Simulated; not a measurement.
System: ZrMnF6, space group Fm-3m.

The structure is cubic, space group Fm-3m (No. 225). The conventional cell has a = 8.228 Å, b = 8.228 Å, c = 8.228 Å, α = 90.00°, β = 90.00°, γ = 90.00°. Zr has 6 F at 2.02 Å nearest. Nearest to Mn lie 6 F at 2.10 Å. Nearest to F lie 1 Zr at 2.02 Å and 1 Mn at 2.10 Å. Farther neighbours and most contacts between anions are not listed.

```xyz
16
Lattice="0.0000 4.1142 4.1142 8.2284 0.0000 8.2284 8.2284 4.1142 4.1142" Properties=species:S:1:pos:R:3 pbc="T T T"
Zr    4.1142    4.1142    4.1142
Zr    8.2284    4.1142    8.2284
Mn    0.0000    0.0000    0.0000
Mn    4.1142    0.0000    4.1142
F     2.0982    4.1142    4.1142
F     6.2124    4.1142    8.2284
F     6.1301    4.1142    4.1142
F    10.2443    4.1142    8.2284
F     4.1142    2.0982    4.1142
F     8.2284    2.0982    8.2284
F    12.3426    6.1301   12.3426
F     8.2284    6.1301    8.2284
F    12.3426    4.1142   10.3266
F     8.2284    4.1142    6.2124
F     4.1142    4.1142    6.1301
F     8.2284    4.1142   10.2443
```

Method: LDA with U = 4 eV on Mn d; plane-wave spin-polarised DFT, collinear, default PAW files, self-consistent single point. Settings: cutoff 420 eV, 6×3×6 k-mesh, Fermi-Dirac occupations, smearing width 0.1 eV, search for lower states off, initial order antiferro q=(0,1/2,1/2) +-, supercell matrix ([1, 0, 0], [0, 2, 0], [0, 1, 1]), start orbitals matrices of the lowest run so far, PAW set soft 2, starting moments on Mn, summing to 0 μB. Functional: LDA with U = 4 eV on Mn d. The cell is a computed entry of a database, at its computed volume; whether it is the phase that this substance takes at low temperature was not checked, so the results belong to this structure alone. The program's own search for lower states was off in the run that this rests on.

Q: What does the calculation give for the site moment?

Opposed moments of equal size cancel, so the cell has no net moment. Symmetry leaves 4 kinds of site among the 16 atoms, and equivalent atoms carry values of equal size. Of the site moment by atom, the largest in size is 4.21 μB, on Mn3.

Site moment by atom:

| atom | site moment (μB) |
| --- | --- |
| Zr1 | -0.01 |
| Zr2 | 0.01 |
| Mn3 | 4.21 |
| Mn4 | -4.21 |
| F5 | 0.02 |
| F6 | -0.02 |
| F7 | 0.02 |
| F8 | -0.02 |
| F9 | -0.02 |
| F10 | 0.02 |
| F11 | -0.02 |
| F12 | 0.02 |
| F13 | -0.02 |
| F14 | 0.02 |
| F15 | -0.02 |
| F16 | 0.02 |

Cost of the run (SCF, LDA+U, spin-polarised, ZrMnF6, 16 atoms, k-mesh 6×3×6, cutoff 420 eV): 19 s of wall time on 4 threads of Intel Xeon Platinum 8259CL at 2.50GHz (Skylake/Cascade Lake), shared host.

[Logs and program files are shortened in this print: banners, set-up blocks, solver, clock and traceback lines can be left out without a mark of their own.]

[Logs are printed without paths, hosts, clocks, repeated set-up lines and the standing remarks that a program may print on its own settings, such as how far it seeks lower states.]

[Hosts, paths, dates, database ids (printed as entryN), source tags and the programs' standing remarks are cut or masked in the printed files.]

[Where a cell is said to come from a database of computed structures, the database is the Materials Project.]
